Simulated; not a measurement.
# BP (F-43m): Rb_B, q = 0, part 2 of 2

How does the lattice of BP (F-43m) respond to Rb_B at charge 0, and which states lie at the filling edge? The model is a cell of 54 host atoms with 1 B taken out and 1 Rb put in.

Plane-wave PAW DFT, r2SCAN; relaxation and single points of a defect supercell.

So far: Set-up; Relaxation, r2SCAN.

## Step 3: Single point on the relaxed structure

Level of this step: plane-wave PAW DFT, r2SCAN; single point of a neutral defect supercell on the structure relaxed with r2SCAN; PAW set soft_1.

This run also reports how far each state near the gap is spread, and the spin density at the nuclei.

q0_M2.point/input.yaml

```yaml
crystal:
  checkpoint: "../q0_M2.relax.run"
  host: checkpoint
basis:
  ecutwfc: 500
  xc_grid: 2
hamiltonian:
  xc: r2scan
  pseudopotentials: { kind: paw, paw: { folder: soft_1 } }
kpoints:
  mp_grid: { grid: [2, 2, 2], shift: [0.5, 0.5, 0.5] }
magnetization:
  spin_polarized: true
  initial_magnetization: 2
  spin_locking: { lock_magnetization: hard }
scf:
  occupations: { method: fixed }
  max_iter: 60
output:
  forces: true
  eigenvalues: true
  charged_corrections:
    epsilon: 9.31
    static_epsilon: 9.42
    defect_position: [0.666667, 0.333333, 0.666667]
  eigenstates: { localisation: true }
  populations: true
  efg: {}
  band_densities: [{ bands: [v1, v1] }, { bands: [c1, c1] }]
  write_density: true
  write_potential: true
  volumetric_format: npy
checkpoint:
  read: "../q0_M2.relax.run"
  write: "../q0_M2.point.run"
  compress: false
  write_wavefunctions: false
  write_every: 100000
```

The run is started by

```
$ dft run input.yaml --threads 4 --pin off --max-ram 7536MiB --backend cpu --events-out ev --progress --plain --runs-dir out
```

Numbers of over 12 decimals in the logs are rounded to 6 here.

The program printed:

```text
[...]
crystal.checkpoint: the structure is that of <dir>, a `relax` run, at its step 11: its result, under r2scan at a charge of 0 e; 54 atoms read, 0 with a starting moment; crystal.structure_sha256 for this input is
Rb: output.efg is read without spin–orbit coupling, which moves field gradients at and beside such atoms by some per cent and up to a factor of two; PAW files take it under magnetization.noncollinear and magnetization.spin_orbit
[...]
Crystal: 54 atoms, lattice volume = 630.129 Å³
Basis set: ecut = 500 eV, 16049 PW (Γ), exchange–correlation on 144×144×144 points (8 copies of the dense FFT grid, shifted against one another)
Bands: 166, of which v1, the nominal top of the filled ones, is band 111 counted from 1 (110 counted from 0)
Symmetry: 1 space group operations
[...]
k-points: 4 of 8 (time reversal used)
[...]
Stability of the state it starts from, as read at its close in the collinear treatment: not read, because the mixer in use, unlike msr1, does not test its closes by its own steps (another_mixer); its run was given moments
Starting moments: Σ|m| = 2 μB on 54 of 54 sites; this step starts from the density that it was given
[...]
SCF iter   1: F=—  HF=-27861.488343 eV  |F-HF|=—  |Δ(HF+E_count)|=         —  Δρ=6.38e-7 (↑6.38e-7 ↓6.37e-7)  dr2=6.54e-9  dr2_τ=5.17e-11  dr2_m=1.01e-11  M=2.000 μB ∫|m|=2.106 μB  β_m=1.20  ethr=9.33e-12  ⟨swp⟩=3.5  Hψ=3119  notcnv=0
[...]
SCF iter   2: F=-27861.488343 eV  HF=-27861.488343 eV  |F-HF|=2.33e-9  |Δ(HF+E_count)|=   1.81e-9  Δρ=4.84e-7 (↑4.84e-7 ↓4.83e-7)  dr2=3.69e-9  dr2_τ=2.97e-11  dr2_m=1.75e-12  M=2.000 μB ∫|m|=2.106 μB  ethr=2.95e-12  ⟨swp⟩=8.0  Hψ=6117  notcnv=0
SCF 1 converged in 2 iterations: F = -27861.488343 eV  dr2 = 3.69e-9
[...]
this state was not tested for a lower state beside it, because the mixer in use, unlike msr1, does not test its closes by its own steps (another_mixer; see scf.mixing.algorithm and scf.lower_state_search)
SCF converged after 2 iterations
Magnetization: 2.0000 μB (112.0000 up, 110.0000 down)
Absolute magnetization: 2.1091 μB (∫|ρ↑−ρ↓|, with the PAW one-centre terms)
[...]
Per-site moments (μB) at R_I (Å): [(0.000908283, 0.809226), (0.017132, 0.803429), (0.00104789, 0.808966), [... 51 left out ...]
Free energy (F): -27861.488343 eV
[...]
Internal energy: -27861.488343 eV  (E = F + TS)
E sigma→0 (E₀):  -27861.488343 eV
Fermi energy:    10.343703 (↑ 10.343703, ↓ 10.083518) eV
[...]
--- Forces (eV/Å), atoms counted from 1 ---
  atom   1  B     -0.00071859     0.00026752    -0.00150671
  atom   2  P     -0.00491988    -0.00025050    -0.00066099
  [... 2 atoms left out ...]
  atom   5  B     -0.00079718     0.00085444    -0.00009315
  [... 3 atoms left out ...]
  atom   9  B      0.00087011    -0.00056227    -0.00058377
  [... 1 atom left out ...]
  atom  11  B     -0.00028122     0.00155804     0.00122943
  [... 10 atoms left out ...]
  atom  22  P      0.00847423     0.00382330     0.00591506
  [... 1 atom left out ...]
  atom  24  P      0.00331074    -0.00159112    -0.00133594
  [... 3 atoms left out ...]
  atom  28  P     -0.00095707     0.00035924    -0.00173042
  [... 8 atoms left out ...]
  atom  37  B      0.00106616     0.00241698    -0.00177963
  [... 2 atoms left out ...]
  atom  40  P      0.00029213    -0.00062629     0.00195766
  [... 6 atoms left out ...]
  atom  47  Rb    -0.00443595    -0.00630469    -0.00388329
  [... 3 atoms left out ...]
  atom  51  B      0.00299436     0.00007762     0.00002880
  [... 3 atoms left out ...]
  max |Σ_I F_I| component: 3.03e-3 eV/Å
--- PAW observables at the nuclei: V_zz in 10²¹ V/m², potentials from the cell's mean, atoms counted from 1 ---
  [... 8 lines on atoms farther from the defect left out ...]
  atom   5  B  V_zz =    +0.213432   η = 0.6410   by run symmetry: allowed
            electrostatic potential = -326.423175 V   contact ρ = 485.163044 e/Å³   contact ρ_s (e/Å³): all electrons +0.135426, valence +0.149474
  [... 6 lines on atoms farther from the defect left out ...]
  atom   9  B  V_zz =    +0.213629   η = 0.6489   by run symmetry: allowed
[...]
atom  11  B  V_zz =    +0.260918   η = 0.5210   by run symmetry: allowed
[...]
atom  22  P  V_zz =    -3.953210   η = 0.0010   by run symmetry: allowed
[...]
atom  24  P  V_zz =    -2.751559   η = 0.0617   by run symmetry: allowed
[...]
atom  28  P  V_zz =    -2.759098   η = 0.0619   by run symmetry: allowed
[...]
atom  37  B  V_zz =    +0.213061   η = 0.6400   by run symmetry: allowed
[...]
atom  40  P  V_zz =    -2.750455   η = 0.0606   by run symmetry: allowed
[...]
atom  47  Rb V_zz =    -0.228929   η = 0.0257   by run symmetry: allowed
[...]
atom  51  B  V_zz =    +0.213933   η = 0.6431   by run symmetry: allowed
[...]
--- Band table (eV; the first three rows and the last of 8) ---
[...]
[... further k-points left out ...]
--- Löwdin populations: 54 sites ---
  site symbol       q [e]    m [muB]
     0      B      3.6438     0.0027
     1      P      4.2315     0.0048
  [... 2 atoms left out ...]
     4      B      3.6865     0.0510
  [... 3 atoms left out ...]
     8      B      3.6865     0.0507
  [... 1 atom left out ...]
    10      B      3.6959     0.0386
  [... 10 atoms left out ...]
    21      P      4.5722     0.1866
  [... 1 atom left out ...]
    23      P      4.5617     0.2918
  [... 3 atoms left out ...]
    27      P      4.5615     0.2907
  [... 8 atoms left out ...]
    36      B      3.6865     0.0508
  [... 2 atoms left out ...]
    39      P      4.5616     0.2914
  [... 6 atoms left out ...]
    46     Rb      8.0846     0.0235
  [... 3 atoms left out ...]
    50      B      3.6865     0.0511
  [... 3 atoms left out ...]
  spilling = 0.009676 (of n_electrons = 222.000000)
--- Band densities, each state counted as filled ---
  window                                       electrons  max residual (eV)  cut levels
  bands: [v1, v1]                    1.000000 + 1.000000             1.5e-5           2
  bands: [c1, c1]                    1.000000 + 1.000000             1.3e-5           2
```

It took 61 s on 4 threads of Arm Neoverse V1, shared host; peak memory 3 GiB; 4 min of CPU time.

From eigenstates.tsv, first k-point; energies on the run's zero. The participation number counts the atoms that a state is spread over, of 54; bands count from 0.

```csv
spin,band,energy (eV),occupation,participation,largest share on,share
down,104,8.421,1.00,41.6,B45,0.04
down,105,8.422,1.00,41.6,B41,0.05
down,106,8.779,1.00,15.6,P24,0.12
down,107,8.965,1.00,46.8,P48,0.03
down,108,8.966,1.00,46.8,P28,0.03
down,109,10.060,1.00,14.0,P22,0.22
down,110,10.464,0.00,20.6,P28,0.16
down,111,10.464,0.00,20.5,P24,0.14
down,112,11.451,0.00,49.1,P40,0.04
down,113,11.451,0.00,49.1,P24,0.03
down,114,11.609,0.00,48.3,P14,0.04
up,106,8.380,1.00,30.8,P40,0.08
up,107,8.882,1.00,45.3,P24,0.04
up,108,8.883,1.00,45.3,P28,0.04
up,109,9.691,1.00,12.7,P22,0.24
up,110,10.018,1.00,20.7,P28,0.16
up,111,10.019,1.00,20.6,P24,0.14
up,112,11.412,0.00,49.5,P40,0.03
up,113,11.412,0.00,49.5,P24,0.03
up,114,11.557,0.00,49.1,P14,0.04
up,115,11.753,0.00,43.8,P48,0.04
up,116,11.753,0.00,43.8,P48,0.04
```

Under r2SCAN at the first k-point of a 2×2×2 shifted mesh, the highest filled state is spin down, spread over 14 of 54 atoms, and the lowest empty one, 0.40 eV above it, is spin down, spread over 21 of 54 atoms.

Valence electrons by atom (Löwdin), nearest atoms first, with the excess over far atoms of the same element, which can also hold differences between inequivalent host sites (the log counts sites from 0):

```csv
atom,distance from the centre (Å),electrons,excess
Rb47,0.08,8.085,-
P40,2.63,4.562,0.299
P24,2.64,4.562,0.299
P28,2.64,4.562,0.298
P22,2.74,4.572,0.309
B9,3.23,3.686,0.045
B5,3.23,3.686,0.045
B11,3.23,3.696,0.055
```

The largest moments in the atoms' spheres: P24 0.09, P40 0.09, P28 0.09, P22 0.06, Rb47 0.04, B41 0.03 μB.

Contact couplings A = (2/3) μ0 ge μB gN μN ρs / (2S h), for each element's most abundant magnetic isotope:

```csv
atom,isotope,distance from the centre (Å),contact spin density (e/Å³),A (MHz)
P28,31P,2.64,1.22,163.2
P40,31P,2.63,1.21,162.5
P24,31P,2.64,1.21,162.4
P22,31P,2.74,0.954,128.0
P2,31P,4.93,0.372,50.0
P32,31P,4.94,0.372,49.9
P16,31P,4.93,0.371,49.8
P20,31P,4.94,0.356,47.8
P4,31P,4.93,0.356,47.8
P34,31P,4.94,0.356,47.7
```

Spin density in the ac plane at fractional y = 0.333, through the centre, with atoms of B and Rb within 0.45 Å of it.

Ten even steps from '_' (-0.26 × 1e-2 e/Å³) to '@' (4.38 × 1e-2 e/Å³), each cell a mean:
```
__________........::..__........____..::......________
__________........::....::--====::................____
__________................--==++==::..__......::....__
____________........____....::----::..______........__
____________........________..........________........
__________............______..........__________......
......____..::::::::..........----::::..________......
::++++::____--**++::::::......::--..::::..............
..##%%**::__--##@@==..::::............::....::::::..__
__::++**++....++**==......::::..__..----....::====::__
____..::--::..::::::______..::::....::::....::==++--..
__..____..........__________..::::........__..::==--..
__....______....________..____..::......______..::::..
____....______....______________..::....______......__
______________......____________..::::....____........
::++--..______....__..______..::====::::..........::::
--@@@@**--..............____..--##@@++::..............
..++%%##++::......____........::==##**--..............
__..----::........________..::......::::..............
____________::--..__________::==--________________..__
__________..==**==..________..==##==..________________
__________..++@@%%--__......__::##%%==..______________
__________..--##@@++____....____==%%**::______________
____________..::--::______________::::..______________
```
Columns run along a (9.6 Å), rows up along c (9.6 Å). Atoms in or near the plane, at fractional coordinates: B at (0.00, 0.00), B at (0.00, 0.33), B at (0.00, 0.67), B at (0.33, 0.00), B at (0.33, 0.33), B at (0.33, 0.67), B at (0.67, 0.00), B at (0.67, 0.33), Rb at (0.66, 0.66).

Valence density in the ac plane at fractional y = 0.333, through the centre, with atoms of B and Rb within 0.45 Å of it. It is the smooth field of the valence electrons, not physical close to the nuclei.

Values in e/Å³, 13 rows by 16 columns, each cell a mean:
```
0.6 0.7 0.6 0.6 0.7 0.6 0.6 0.6 0.5 0.6 0.6 0.6 0.7 0.6 0.6 0.7
0.3 0.3 0.5 0.6 0.6 0.4 0.2 0.2 0.3 0.3 0.2 0.2 0.3 0.5 0.6 0.6
0.3 0.1 0.1 0.4 0.7 0.4 0.1 0.1 0.2 0.5 0.4 0.1 0.1 0.2 0.5 0.6
0.5 0.3 0.2 0.3 0.7 0.6 0.3 0.1 0.4 1.5 1.7 1.0 0.2 0.1 0.4 0.7
0.6 0.7 0.5 0.5 0.7 0.6 0.6 0.3 0.2 1.1 1.7 1.9 0.7 0.2 0.3 0.7
0.5 0.5 0.6 0.6 0.6 0.5 0.5 0.5 0.4 0.3 0.8 1.2 0.6 0.2 0.4 0.6
0.4 0.2 0.2 0.5 0.6 0.3 0.2 0.3 0.5 0.4 0.2 0.1 0.1 0.1 0.3 0.5
0.5 0.2 0.1 0.3 0.7 0.6 0.2 0.1 0.3 0.6 0.6 0.3 0.1 0.1 0.3 0.7
0.6 0.5 0.3 0.4 0.6 0.5 0.6 0.4 0.4 0.6 0.6 0.6 0.5 0.3 0.5 0.7
0.6 0.6 0.7 0.6 0.7 0.6 0.6 0.6 0.6 0.7 0.7 0.6 0.6 0.6 0.6 0.7
0.3 0.2 0.4 0.6 0.6 0.3 0.2 0.3 0.5 0.6 0.5 0.2 0.2 0.4 0.6 0.5
0.3 0.1 0.1 0.4 0.7 0.5 0.2 0.1 0.3 0.6 0.6 0.3 0.1 0.2 0.5 0.7
0.5 0.4 0.2 0.3 0.6 0.6 0.5 0.4 0.4 0.6 0.6 0.6 0.3 0.2 0.4 0.6
```
Columns run along a (9.6 Å), rows up along c (9.6 Å). Atoms in or near the plane, at fractional coordinates: B at (0.00, 0.00), B at (0.00, 0.33), B at (0.00, 0.67), B at (0.33, 0.00), B at (0.33, 0.33), B at (0.33, 0.67), B at (0.67, 0.00), B at (0.67, 0.33), Rb at (0.66, 0.66).

Electrostatic potential energy in the ac plane at fractional y = 0.333, through the centre, with atoms of B and Rb within 0.45 Å of it. With pseudopotentials it is smooth inside the atoms' cores, unlike the true potential.

Ten even steps from '0' (-33 eV) to '9' (12 eV), each cell a mean:
```
016877762016876773015877772
557863467558887788657853477
999873147999998899999863147
999986447999999999999986447
999999878999999888999999878
899999877899998644789999876
379999731379998400158999841
027999830038998500005899840
016876762017999720002899973
557853467557889873103799887
889863147888878898667899877
789986447999877899998999876
789999878999987899999999987
889999877899998878899999987
479999841379999842479999842
037999840028999840037999840
016877772016877772016877772
547853477557863467546863467
889862147889863147888863247
999986447999986447999986447
999999778999999878999999878
899999877899999877899999877
379999731379888841379999841
027999830038877840027999840
```
Columns run along a (9.6 Å; values clipped at the 3rd and 97th percentile), rows up along c (9.6 Å). Atoms in or near the plane, at fractional coordinates: B at (0.00, 0.00), B at (0.00, 0.33), B at (0.00, 0.67), B at (0.33, 0.00), B at (0.33, 0.33), B at (0.33, 0.67), B at (0.67, 0.00), B at (0.67, 0.33), Rb at (0.66, 0.66).

From the caveats of place-levels on the r2SCAN run of this state at a 2×2×2 shifted mesh, each cut to its opening words:

- charge 0 (2 μB): flagged: stability check not made

## Step 4: Summary of results

| Property | Result |
| --- | --- |
| charge | 0 |
| total moment | 2.00 μB, locked in the input |
| energy gained in the first finished relaxation of this state as set up | 15.64 eV, from the randomly displaced start |
| largest displacement from the ideal sites | 0.77 Å |
| neighbours of Rb47 | P 2.66, P 2.67, P 2.67, P 2.67, B 3.17, B 3.17, B 3.18 Å |
| move of Rb47 off its site | 0.08 Å |
| highest filled state at the first k-point | spin down, spread over 14 of 54 atoms |
| lowest empty state at the first k-point | 0.40 eV above it, spin down, spread over 21 of 54 atoms |
| largest contact hyperfine coupling | 163 MHz (31P, P28) |

At charge 0 the cell relaxes by 15.64 eV from its start (a figure that depends in part on that start) in its first finished relaxation; after the last one (r2SCAN) atoms stand up to 0.77 Å from the ideal sites; at the first k-point the highest filled state is spread over 14 of 54 atoms and the lowest empty one lies 0.40 eV above it. place-levels (r2SCAN) holds charge 0 at 2 μB (lowest) and 0 μB (0.05 eV over the lowest), and puts (+1/0) at 0.60 eV and (0/−1) at 1.12 eV above the valence top, with a gap of 1.41 eV. The energy fell by 15.636 eV from the randomly displaced start; against the sites as typed, P22 ends farthest off, by 0.77 Å, once the mean shift is taken out. Keep in mind: r2SCAN makes the gap too small and tends to spread out bound carriers.

[Logs are printed without paths, hosts, clocks, repeated set-up lines and the standing remarks that a program may print on its own settings, such as how far it seeks lower states.]

[Hosts, paths, dates, database ids (printed as entryN), source tags and the programs' standing remarks are cut or masked in the printed files.]

[A defect's name tells the site on which it was built; relaxed atoms can leave that site.]

[For some hosts the program warned that the k-mesh of the response run may be too coarse for force constants and the static dielectric constant; such warnings are not shown here.]
